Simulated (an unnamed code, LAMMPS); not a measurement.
## Glassy 57SiO2-43MgO (mol %) (59 atoms) in motion

How do the atoms of glassy 57SiO2-43MgO (mol %) (59 atoms) move, and what local order do they keep?

Main program and level: unnamed code; Kohn-Sham DFT, PBE, PAW (set soft_2), plane waves.

## Step 1: Set-up

The cell holds 59 atoms: 13 Si, 10 Mg and 36 O. Its edges and angles: a = 9.088 Å, b = 9.088 Å, c = 9.088 Å, α = 90.0°, β = 90.0°, γ = 90.0°. 59 atoms (13 Si, 10 Mg, 36 O) placed at random at 2.46 g/cm³, melted at 4000 K for 10 ps at fixed volume with the Morse and Coulomb pair potential with partial charges (Pedone, Malavasi, Menziani, Cormack and Segre, J. Phys. Chem. B 110, 11780 (2006)). Quenched from 4000 K to 300 K at 5 K/ps and fixed volume, held 10 ps at zero pressure.

What the set-up can't give: The quench rate of 5 K/ps is orders of magnitude faster than experiment, which tends to freeze in extra defects. The starting topology of bonds comes from the classical model. Sampling is at Γ alone, for a cell whose shortest periodic width is 9 Å.

## Step 2: The classical run that made the cell

A classical potential makes the cell.

This step: classical MD, Morse and Coulomb pair potential with partial charges (Pedone, Malavasi, Menziani, Cormack and Segre, J. Phys. Chem. B 110, 11780 (2006)) (LAMMPS 22 Jul 2025 - Update 4).

Contents of in.lmp:

```
# melt-quench of Si13Mg10O36
units metal
atom_style charge
boundary p p p
region box block 0 9.2780 0 9.2780 0 9.2780
create_box 3 box
mass 1 28.0850   # Si
mass 2 24.3050   # Mg
mass 3 15.9990   # O
create_atoms 1 random 13 751743 NULL overlap 1.5 maxtry 2000
create_atoms 2 random 10 751750 NULL overlap 1.5 maxtry 2000
create_atoms 3 random 36 751757 NULL overlap 1.5 maxtry 2000
pair_style hybrid/overlay pedone 5.5 coul/long 8.0
pair_coeff * * coul/long
pair_coeff 1 3 pedone 0.340554 2.006700 2.100000 1   # Si-O
pair_coeff 2 3 pedone 0.038908 2.281000 2.586153 5   # Mg-O
pair_coeff 3 3 pedone 0.042395 1.379316 3.618701 22   # O-O
set type 1 charge 2.4
set type 2 charge 1.2
set type 3 charge -1.2
kspace_style pppm 1.0e-4
neigh_modify delay 0 every 1 check yes
thermo_style custom step time temp pe press density
thermo_modify norm yes
timestep 0.002
thermo 100
min_style cg
minimize 1e-4 1e-4 200 2000
reset_timestep 0
velocity all create 4000 751744 mom yes dist gaussian
fix lim all nve/limit 0.05
fix lan all langevin 4000 4000 0.2 751745 zero yes
thermo 500
run 1000 post no
# [... 7 lines left out ...]
fix md all nvt temp 4000 300 0.2
run 370000 post no
unfix md
thermo 1666
fix md all npt temp 300 300 0.2 iso 0 0 2
run 5000 post no
unfix md
write_dump all custom glass.dump id type xs ys zs modify sort id
```

Launch:

```sh
> lmp -in in.lmp -log none -nocite
```

Numbers of over 12 decimals in the logs are rounded to 6 here.

The program printed:

```text
LAMMPS (22 Jul 2025 - Update 4)
Created orthogonal box = (0 0 0) to (9.278 9.278 9.278)
Created 13 atoms
Created 10 atoms
Created 36 atoms
PPPM initialization ...
  G vector (1/distance) = 0.38048549
  grid = 10 10 10
  estimated relative force accuracy = 6.1536558e-05
   Step          Time           Temp          PotEng         Press         Density
         0   0              0             -5.3140883      466927.08      2.4619618
        81   0.162          0             -14.278703      24753.112      2.4619618
Minimization stats:
  Stopping criterion = energy tolerance
  Energy initial, next-to-last, final =
     -5.31408825979393  -14.2774640688094  -14.2787029733657
  Force two-norm initial, final = 207.17405 2.0030305
  Iterations, force evaluations = 81 108
   Step          Time           Temp          PotEng         Press         Density
[... 7 lines left out ...]
      2499   4.998          3590.0514     -13.850011      42619.323      2.4619618
      3332   6.664          4620.9305     -13.832789     -8819.2161      2.4619618
      4165   8.33           4514.8686     -13.767281     -199.94896      2.4619618
      4998   9.996          4053.6024     -13.737384      883.41182      2.4619618
      5831   11.662         3216.2632     -13.800291      65995.804      2.4619618
[... 1 line left out ...]
   Step          Time           Temp          PotEng         Press         Density
[... 12 lines left out ...]
   Step          Time           Temp          PotEng         Press         Density
[... 1 line left out ...]
    376516   753.032        291.55026     -14.432464      7490.1808      2.6633321
    378182   756.364        282.89369     -14.431663     -1980.4319      2.6450343
    379848   759.696        272.00794     -14.438363     -12054.129      2.5838128
    381000   762            303.22976     -14.440337     -1507.4344      2.6199617
```

## Step 3: Dynamics at 400 K

A Nosé–Hoover thermostat steers the temperature while disturbing the dynamics little. The time step is 1.0 fs.

Contents of input.yaml:

```yaml
crystal:
  lattice:
    - [9.08761, 0.0, 0.0]
    - [0.0, 9.08761, 0.0]
    - [0.0, 0.0, 9.08761]
  atoms:
    - { symbol: Si, position: [0.00906, 0.03886, 0.25053] }
    - { symbol: Si, position: [0.94968, 0.16491, 0.57661] }
    - { symbol: Si, position: [0.11869, 0.90876, 0.75015] }
    - { symbol: Si, position: [0.09356, 0.5554, 0.24622] }
    - { symbol: Si, position: [0.64654, 0.73603, 0.56668] }
    - { symbol: Si, position: [0.61377, 0.5271, 0.84444] }
    - { symbol: Si, position: [0.47219, 0.15715, 0.33378] }
    - { symbol: Si, position: [0.53654, 0.68298, 0.12282] }
    - { symbol: Si, position: [0.86049, 0.34132, 0.99316] }
    - { symbol: Si, position: [0.38256, 0.28033, 0.81112] }
    - { symbol: Si, position: [0.09003, 0.40099, 0.73843] }
    - { symbol: Si, position: [0.70252, 0.06321, 0.08493] }
    - { symbol: Si, position: [0.2259, 0.25985, 0.12041] }
    - { symbol: Mg, position: [0.41643, 0.48705, 0.39651] }
    - { symbol: Mg, position: [0.74275, 0.49631, 0.29024] }
    - { symbol: Mg, position: [0.00596, 0.67073, 0.55634] }
    - { symbol: Mg, position: [0.88166, 0.78964, 0.29562] }
    - { symbol: Mg, position: [0.94473, 0.6702, 0.9049] }
    - { symbol: Mg, position: [0.7614, 0.98124, 0.79488] }
    - { symbol: Mg, position: [0.31327, 0.8045, 0.41769] }
    - { symbol: Mg, position: [0.20761, 0.83016, 0.09378] }
    - { symbol: Mg, position: [0.44285, 0.92597, 0.84732] }
    - { symbol: Mg, position: [0.57719, 0.0876, 0.60143] }
    - { symbol: O, position: [0.09658, 0.12997, 0.13166] }
    - { symbol: O, position: [0.53408, 0.6488, 0.95005] }
    - { symbol: O, position: [0.85104, 0.99297, 0.18464] }
    - { symbol: O, position: [0.94847, 0.58057, 0.34459] }
    - { symbol: O, position: [0.77978, 0.17547, 0.97205] }
    - { symbol: O, position: [0.65888, 0.60038, 0.68904] }
    - { symbol: O, position: [0.51214, 0.52055, 0.2032] }
    - { symbol: O, position: [0.30831, 0.25817, 0.9731] }
    - { symbol: O, position: [0.06304, 0.66012, 0.09822] }
    - { symbol: O, position: [0.23215, 0.89674, 0.88215] }
    - { symbol: O, position: [0.06147, 0.07708, 0.68895] }
    - { symbol: O, position: [0.52854, 0.67923, 0.46104] }
    - { symbol: O, position: [0.32411, 0.21206, 0.25238] }
    - { symbol: O, position: [0.09605, 0.88427, 0.28418] }
    - { symbol: O, position: [0.9914, 0.33492, 0.61006] }
    - { symbol: O, position: [0.71067, 0.71763, 0.17282] }
    - { symbol: O, position: [0.06664, 0.57437, 0.74566] }
    - { symbol: O, position: [0.51631, 0.27894, 0.4494] }
    - { symbol: O, position: [0.84845, 0.3583, 0.16316] }
    - { symbol: O, position: [0.52317, 0.38524, 0.82699] }
    - { symbol: O, position: [0.18043, 0.82272, 0.6126] }
    - { symbol: O, position: [0.44138, 0.00504, 0.42466] }
    - { symbol: O, position: [0.95551, 0.85444, 0.8094] }
    - { symbol: O, position: [0.59736, 0.87891, 0.66916] }
    - { symbol: O, position: [0.97947, 0.11666, 0.4066] }
    - { symbol: O, position: [0.79074, 0.12511, 0.62971] }
    - { symbol: O, position: [0.15123, 0.40747, 0.17682] }
    - { symbol: O, position: [0.22059, 0.59275, 0.36754] }
    - { symbol: O, position: [0.40126, 0.78072, 0.15468] }
    - { symbol: O, position: [0.01404, 0.34361, 0.89347] }
    - { symbol: O, position: [0.80496, 0.78454, 0.4989] }
    - { symbol: O, position: [0.25542, 0.36375, 0.72252] }
    - { symbol: O, position: [0.43256, 0.12287, 0.75067] }
    - { symbol: O, position: [0.62674, 0.95204, 0.97604] }
    - { symbol: O, position: [0.59036, 0.13264, 0.20242] }
    - { symbol: O, position: [0.76672, 0.4754, 0.91503] }
kpoints:
  mp_grid: { grid: [1, 1, 1] }
hamiltonian:
  xc: pbe
scf:
  occupations: { method: fixed }
output:
  forces: true
md:
  timestep: 1.0
  n_steps: 200
  ensemble: nvt_nose_hoover
  temperature: 400
  initial_velocities: maxwell_boltzmann
  seed: 5301
```

Launch:

```sh
> dft run input.yaml --threads 4 --pin off --max-ram 8192MiB --backend cpu --events-out ev --progress --plain --runs-dir out
```

The program printed:

```text
Warning: md: disabling space-group detection — thermal motion breaks the input geometry's symmetry, so no spatial operation reduces the k-mesh or symmetrises the density; time reversal is kept, so that k and −k are solved as one point where they differ and the mesh holds both, and exact exchange and, on two spinor components, a DFT+U term hold to it where the run has them: [...]
Engine: dft, aarch64-unknown-linux-gnu
Pseudopotentials: kind: paw
Pseudopotential: Si, paw, valence charge 4, recommended cutoff 420 eV (normal), Si.paw
Pseudopotential: Mg, paw, valence charge 10, recommended cutoff 420 eV (normal), Mg.paw
Pseudopotential: O, paw, valence charge 6, recommended cutoff 420 eV (normal), O.paw
[... 5 lines on functional and potentials left out ...]
Crystal: 59 atoms, lattice volume = 750.497 Å³
Basis set: ecut = 420 eV, 14771 PW (Γ), exchange–correlation on 128×128×128 points (8 copies of the dense FFT grid, shifted against one another)
Bands: 243, of which v1, the nominal top of the filled ones, is band 184 counted from 1 (183 counted from 0)
Symmetry: 1 space group operations
k-points: 1
[... 7 lines on functional and potentials left out ...]
Initial density: superposition of atomic densities (neutral atoms: chi_scale 0, normalization atom), corrected by the library's trained network
Initial wavefunctions: pseudopotential atomic-orbital guess
Functional: x = pbe(κ = 0.804, μ = 0.219515), c = pbe(β = 0.066725)
SCF iter   1: F=—  HF=-47996.160125 eV  |F-HF|=—  |Δ(HF+E_count)|=         —  Δρ=1.98e-3  dr2=2.83e-2  ethr=1.77e-3  ⟨swp⟩=5.0  Hψ=846  notcnv=0  defer=57
preconditioner: auto → Resta (q_TF=auto, 2.423 Å⁻¹)  ε∞=3.1  [insulator: Δε(μ)=3.242 eV  Ē_g=15.847 eV  n_scr=178 (ndim 8)  ℏωp=23.0 eV  f_vac=0.133  ε∞_Penn≈3.1]
SCF iter   2: F=—  HF=-47996.162755 eV  |F-HF|=—  |Δ(HF+E_count)|=   2.63e-3  Δρ=1.06e-3  dr2=7.33e-3  ethr=7.70e-6  ⟨swp⟩=2.0  Hψ=397  notcnv=0  defer=57
SCF iter   3: F=—  HF=-47996.165410 eV  |F-HF|=—  |Δ(HF+E_count)|=   2.66e-3  Δρ=4.38e-4  dr2=1.94e-3  ethr=1.99e-6  ⟨swp⟩=2.0  Hψ=305  notcnv=0  defer=52
automatic band count: iteration 3 solves 238 bands in place of 243: the levels show a gap, and the empty bands left out lie too high to hold charge; the band table lists the bands solved (type scf.n_extra_bands for more)
SCF iter   4: F=—  HF=-47996.166027 eV  |F-HF|=—  |Δ(HF+E_count)|=   6.17e-4  Δρ=1.22e-4  dr2=1.29e-4  ethr=5.28e-7  ⟨swp⟩=2.0  Hψ=305  notcnv=0  defer=52
SCF iter   5: F=—  HF=-47996.166097 eV  |F-HF|=—  |Δ(HF+E_count)|=   7.04e-5  Δρ=8.32e-5  dr2=4.47e-5  ethr=3.50e-8  ⟨swp⟩=2.0  Hψ=362  notcnv=0  defer=52
SCF iter   6: F=—  HF=-47996.166986 eV  |F-HF|=—  |Δ(HF+E_count)|=   8.89e-4  Δρ=2.50e-5  dr2=4.76e-6  ethr=1.21e-8  ⟨swp⟩=2.0  Hψ=329  notcnv=0  defer=49
SCF iter   7: F=—  HF=-47996.166988 eV  |F-HF|=—  |Δ(HF+E_count)|=   2.59e-6  Δρ=7.71e-6  dr2=5.77e-7  ethr=1.29e-9  ⟨swp⟩=2.0  Hψ=312  notcnv=0  defer=49
SCF iter   8: F=—  HF=-47996.166989 eV  |F-HF|=—  |Δ(HF+E_count)|=   7.96e-7  Δρ=7.06e-6  dr2=2.91e-7  ethr=1.57e-10  ⟨swp⟩=2.0  Hψ=360  notcnv=0  defer=49
SCF iter   9: F=-47996.166989 eV  HF=-47996.166989 eV  |F-HF|=1.48e-8  |Δ(HF+E_count)|=   1.92e-9  Δρ=1.27e-6  dr2=1.31e-8  ethr=1.60e-11  ⟨swp⟩=3.0  Hψ=901  notcnv=0
SCF 1 converged in 9 iterations: F = -47996.166989 eV  dr2 = 1.31e-8
  greatest PAW one-centre occupation: 1.000 electrons in one spin orbital (limit 2), on the Mg atom at site 22 (counted from 0), in its partial waves of l = 0
md step     0: t =     0.00 fs  T =   400.0 K  F+E_penalty+E_count = -47996.16698930 eV  E_kin = 2.998832 eV  conserved = -47993.16815733 eV  (9 SCF iters)
[... from here on, the SCF cycles and remarks between the steps are left out ...]
md step     1: t =     1.00 fs  T =   406.0 K  F+E_penalty+E_count = -47996.21253801 eV  E_kin = 3.044038 eV  conserved = -47993.16849918 eV  (8 SCF iters)
md step     2: t =     2.00 fs  T =   416.0 K  F+E_penalty+E_count = -47996.28746299 eV  E_kin = 3.118435 eV  conserved = -47993.16901560 eV  (8 SCF iters)
md step     3: t =     3.00 fs  T =   428.7 K  F+E_penalty+E_count = -47996.38391955 eV  E_kin = 3.214357 eV  conserved = -47993.16951303 eV  (8 SCF iters)
md step     4: t =     4.00 fs  T =   443.4 K  F+E_penalty+E_count = -47996.49398117 eV  E_kin = 3.323977 eV  conserved = -47993.16986763 eV  (8 SCF iters)
md step     5: t =     5.00 fs  T =   459.0 K  F+E_penalty+E_count = -47996.61152742 eV  E_kin = 3.441162 eV  conserved = -47993.17006602 eV  (4 SCF iters)
md step     6: t =     6.00 fs  T =   475.1 K  F+E_penalty+E_count = -47996.73252871 eV  E_kin = 3.561782 eV  conserved = -47993.17017580 eV  (4 SCF iters)
md step     7: t =     7.00 fs  T =   491.2 K  F+E_penalty+E_count = -47996.85413936 eV  E_kin = 3.682869 eV  conserved = -47993.17028074 eV  (4 SCF iters)
md step     8: t =     8.00 fs  T =   507.1 K  F+E_penalty+E_count = -47996.97351544 eV  E_kin = 3.801489 eV  conserved = -47993.17043388 eV  (3 SCF iters)
md step     9: t =     9.00 fs  T =   522.1 K  F+E_penalty+E_count = -47997.08708588 eV  E_kin = 3.914027 eV  conserved = -47993.17063835 eV  (3 SCF iters)
md step    10: t =    10.00 fs  T =   535.7 K  F+E_penalty+E_count = -47997.19046510 eV  E_kin = 4.016080 eV  conserved = -47993.17087038 eV  (8 SCF iters)
md step    11: t =    11.00 fs  T =   547.3 K  F+E_penalty+E_count = -47997.27883572 eV  E_kin = 4.102831 eV  conserved = -47993.17109356 eV  (4 SCF iters)
md step    12: t =    12.00 fs  T =   556.2 K  F+E_penalty+E_count = -47997.34756586 eV  E_kin = 4.169665 eV  conserved = -47993.17126202 eV  (4 SCF iters)
md step    13: t =    13.00 fs  T =   561.9 K  F+E_penalty+E_count = -47997.39289496 eV  E_kin = 4.212838 eV  conserved = -47993.17133892 eV  (3 SCF iters)
md step    14: t =    14.00 fs  T =   564.2 K  F+E_penalty+E_count = -47997.41253647 eV  E_kin = 4.230074 eV  conserved = -47993.17130614 eV  (4 SCF iters)
md step    15: t =    15.00 fs  T =   563.0 K  F+E_penalty+E_count = -47997.40603188 eV  E_kin = 4.220920 eV  conserved = -47993.17116592 eV  (4 SCF iters)
md step    16: t =    16.00 fs  T =   558.4 K  F+E_penalty+E_count = -47997.37473156 eV  E_kin = 4.186721 eV  conserved = -47993.17094278 eV  (3 SCF iters)
md step    17: t =    17.00 fs  T =   550.9 K  F+E_penalty+E_count = -47997.32143694 eV  E_kin = 4.130275 eV  conserved = -47993.17067389 eV  (4 SCF iters)
md step    18: t =    18.00 fs  T =   540.9 K  F+E_penalty+E_count = -47997.24989129 eV  E_kin = 4.055333 eV  conserved = -47993.17038941 eV  (3 SCF iters)
md step    19: t =    19.00 fs  T =   529.0 K  F+E_penalty+E_count = -47997.16437810 eV  E_kin = 3.966220 eV  conserved = -47993.17009334 eV  (4 SCF iters)
md step    20: t =    20.00 fs  T =   515.9 K  F+E_penalty+E_count = -47997.06961003 eV  E_kin = 3.867712 eV  conserved = -47993.16977049 eV  (8 SCF iters)
md step    21: t =    21.00 fs  T =   502.2 K  F+E_penalty+E_count = -47996.97091255 eV  E_kin = 3.765198 eV  conserved = -47993.16939996 eV  (4 SCF iters)
md step    22: t =    22.00 fs  T =   488.8 K  F+E_penalty+E_count = -47996.87450502 eV  E_kin = 3.664947 eV  conserved = -47993.16896991 eV  (4 SCF iters)
md step    23: t =    23.00 fs  T =   476.7 K  F+E_penalty+E_count = -47996.78756471 eV  E_kin = 3.574136 eV  conserved = -47993.16850669 eV  (3 SCF iters)
[...]
md step   193: t =   193.00 fs  T =   425.0 K  F+E_penalty+E_count = -47997.54018950 eV  E_kin = 3.186607 eV  conserved = -47993.17045186 eV  (4 SCF iters)
md step   194: t =   194.00 fs  T =   433.2 K  F+E_penalty+E_count = -47997.60468694 eV  E_kin = 3.248004 eV  conserved = -47993.17079526 eV  (3 SCF iters)
md step   195: t =   195.00 fs  T =   443.4 K  F+E_penalty+E_count = -47997.68416512 eV  E_kin = 3.324126 eV  conserved = -47993.17131046 eV  (4 SCF iters)
md step   196: t =   196.00 fs  T =   454.5 K  F+E_penalty+E_count = -47997.77063867 eV  E_kin = 3.407064 eV  conserved = -47993.17189191 eV  (3 SCF iters)
md step   197: t =   197.00 fs  T =   465.2 K  F+E_penalty+E_count = -47997.85505750 eV  E_kin = 3.487850 eV  conserved = -47993.17243529 eV  (3 SCF iters)
md step   198: t =   198.00 fs  T =   474.6 K  F+E_penalty+E_count = -47997.92892909 eV  E_kin = 3.558054 eV  conserved = -47993.17286291 eV  (3 SCF iters)
md step   199: t =   199.00 fs  T =   481.7 K  F+E_penalty+E_count = -47997.98553437 eV  E_kin = 3.610984 eV  conserved = -47993.17313889 eV  (3 SCF iters)
md step   200: t =   200.00 fs  T =   485.8 K  F+E_penalty+E_count = -47998.02051018 eV  E_kin = 3.642280 eV  conserved = -47993.17326549 eV  (8 SCF iters)
SCF converged after 8 iterations
Free energy (F): -47998.020510 eV
Harris-Foulkes:  -47998.020510 eV  (|F-HF|=4.90e-9)
Internal energy: -47998.020510 eV  (E = F + TS)
E sigma→0 (E₀):  -47998.020510 eV
Fermi energy:    3.857440 eV
--- Per-component energies (eV) ---
  E_band       = -4402.927643
  E_kinetic    = 7762.889294
  E_local      = -35034.307786  (includes V_loc(G=0)·N_el)
  E_nonlocal   = 2992.191052
  E_hartree    = 12961.320373
  E_xc         = -3700.696906
  E_vxc        = -4420.393658  (∫ρ·V_xc dr)
  E_paw        = -15306.515132  (= ΣΔE_a)
  E_vpaw       = -1626.039037  (= ΣTr[D̂ρ^β])
  E_aug_tail   = 0.091028  (compensation charges beyond the density's cutoff)
  E_ewald      = -17672.992433
  E_smearing   = -0.000000  (= −TS)
  E_closure    = 0.000000  (closes the sum)
  Σ components = -47998.020510   (vs F -47998.020510, Δ=0.00e0)
--- Forces (eV/Å), atoms counted from 1 ---
  atom   1  Si    -1.12540220    -0.62138975    -0.54962395
  atom   2  Si     0.39651940    -0.59924988     2.43095181
  atom   3  Si    -1.92115348     0.67871719     0.71350962
  atom   4  Si    -1.11466912     0.36525024    -0.68694823
  atom   5  Si     3.14115404    -1.38842208    -1.13922917
  atom   6  Si     1.07199884    -0.24870566     0.88589546
  atom   7  Si     0.13727826     1.90214523    -1.49790480
  atom   8  Si    -0.86410286     0.62009443    -0.94773792
  atom   9  Si    -0.20606666    -1.19980643     2.24619663
  atom  10  Si     1.07904007     1.14413370    -1.32531293
  atom  11  Si     0.08257757    -0.89834314    -0.31864818
  atom  12  Si     1.87346327    -0.34371720    -0.89302597
  atom  13  Si     0.95208036    -3.00643975     1.42507988
  atom  14  Mg     0.44024001     0.27520337    -0.47366654
[...]
atom  58  O     -0.80104645     0.57494022    -0.22944994
  atom  59  O     -0.91088487     0.91117537    -0.77701809
  max |Σ_I F_I| component: 4.18e-5 eV/Å
--- MD trajectory: 200 steps, t = 0.0 → 200.0 fs ---
  final state: T = 485.8 K   F+E_penalty+E_count = -47998.02051018 eV   E_kin = 3.642280 eV
  conserved energy: peak-to-peak 6.117e-3 eV (1.037e-4 eV/atom) over 200.0 fs
```

Wall time 6.4 min (4 threads of Arm Neoverse V2, shared host); peak memory 0.85 GiB.

The program notes that it switched symmetry off.

The trajectory, sampled:

```csv
time (fs),T (K),potential (meV/atom),conserved (meV/atom)
0.0,400,0.0,0.00
13.0,562,-20.8,-0.05
27.0,459,-8.5,0.00
40.0,479,-12.4,-0.03
53.0,485,-14.9,-0.05
67.0,497,-18.8,-0.07
80.0,471,-17.9,-0.06
93.0,373,-7.7,-0.03
107.0,492,-24.7,-0.08
120.0,403,-15.1,-0.04
133.0,386,-14.4,-0.02
147.0,471,-26.4,-0.08
160.0,411,-19.8,-0.06
173.0,361,-14.3,-0.04
187.0,423,-22.8,-0.07
200.0,486,-31.4,-0.09
```

Mean square displacement from the first frame to the last: Si 0.017 Å², Mg 0.047 Å², O 0.054 Å².

Table of mean square displacement by time lag:

```csv
time lag (fs),Mg (Å²),O (Å²),Si (Å²)
1.0,3.6e-5,6.9e-5,4.5e-5
5.0,8.9e-4,0.00168,0.00107
9.0,0.00282,0.00512,0.00320
13.0,0.00568,0.00974,0.00589
17.0,0.00924,0.0148,0.00855
21.0,0.0133,0.0199,0.0108
25.0,0.0175,0.0246,0.0124
29.0,0.0217,0.0291,0.0135
34.0,0.0268,0.0344,0.0147
38.0,0.0306,0.0385,0.0156
42.0,0.0341,0.0423,0.0168
46.0,0.0372,0.0457,0.0180
50.0,0.0400,0.0486,0.0192
54.0,0.0425,0.0508,0.0204
58.0,0.0447,0.0525,0.0215
62.0,0.0466,0.0540,0.0224
67.0,0.0487,0.0558,0.0236
71.0,0.0501,0.0574,0.0246
75.0,0.0515,0.0594,0.0257
79.0,0.0527,0.0617,0.0267
83.0,0.0538,0.0640,0.0276
87.0,0.0548,0.0664,0.0284
91.0,0.0558,0.0686,0.0289
95.0,0.0566,0.0706,0.0291
100.0,0.0574,0.0725,0.0291
```

Over the second half of 200 fs the temperature averages 423 K with swings of 35 K r.m.s. The conserved energy stays within 0.10 meV/atom, peak to peak. From first frame to last O has the largest mean square displacement, 0.054 Å² at the end; the farthest move is 0.56 Å. The count of bonds goes from 97 in the first frame to 98 in the last, by one set of cutoffs: 1 pairs passed out of them and 2 came within. The run spans 0.20 ps, too short for its means to be equilibrium values.

(Continued in part 2 of 3.)

[Logs are printed without paths, hosts, clocks, repeated set-up lines and the standing remarks that a program may print on its own settings, such as how far it seeks lower states.]

[Hosts, paths, dates, database ids (printed as entryN), source tags and the programs' standing remarks are cut or masked in the printed files.]
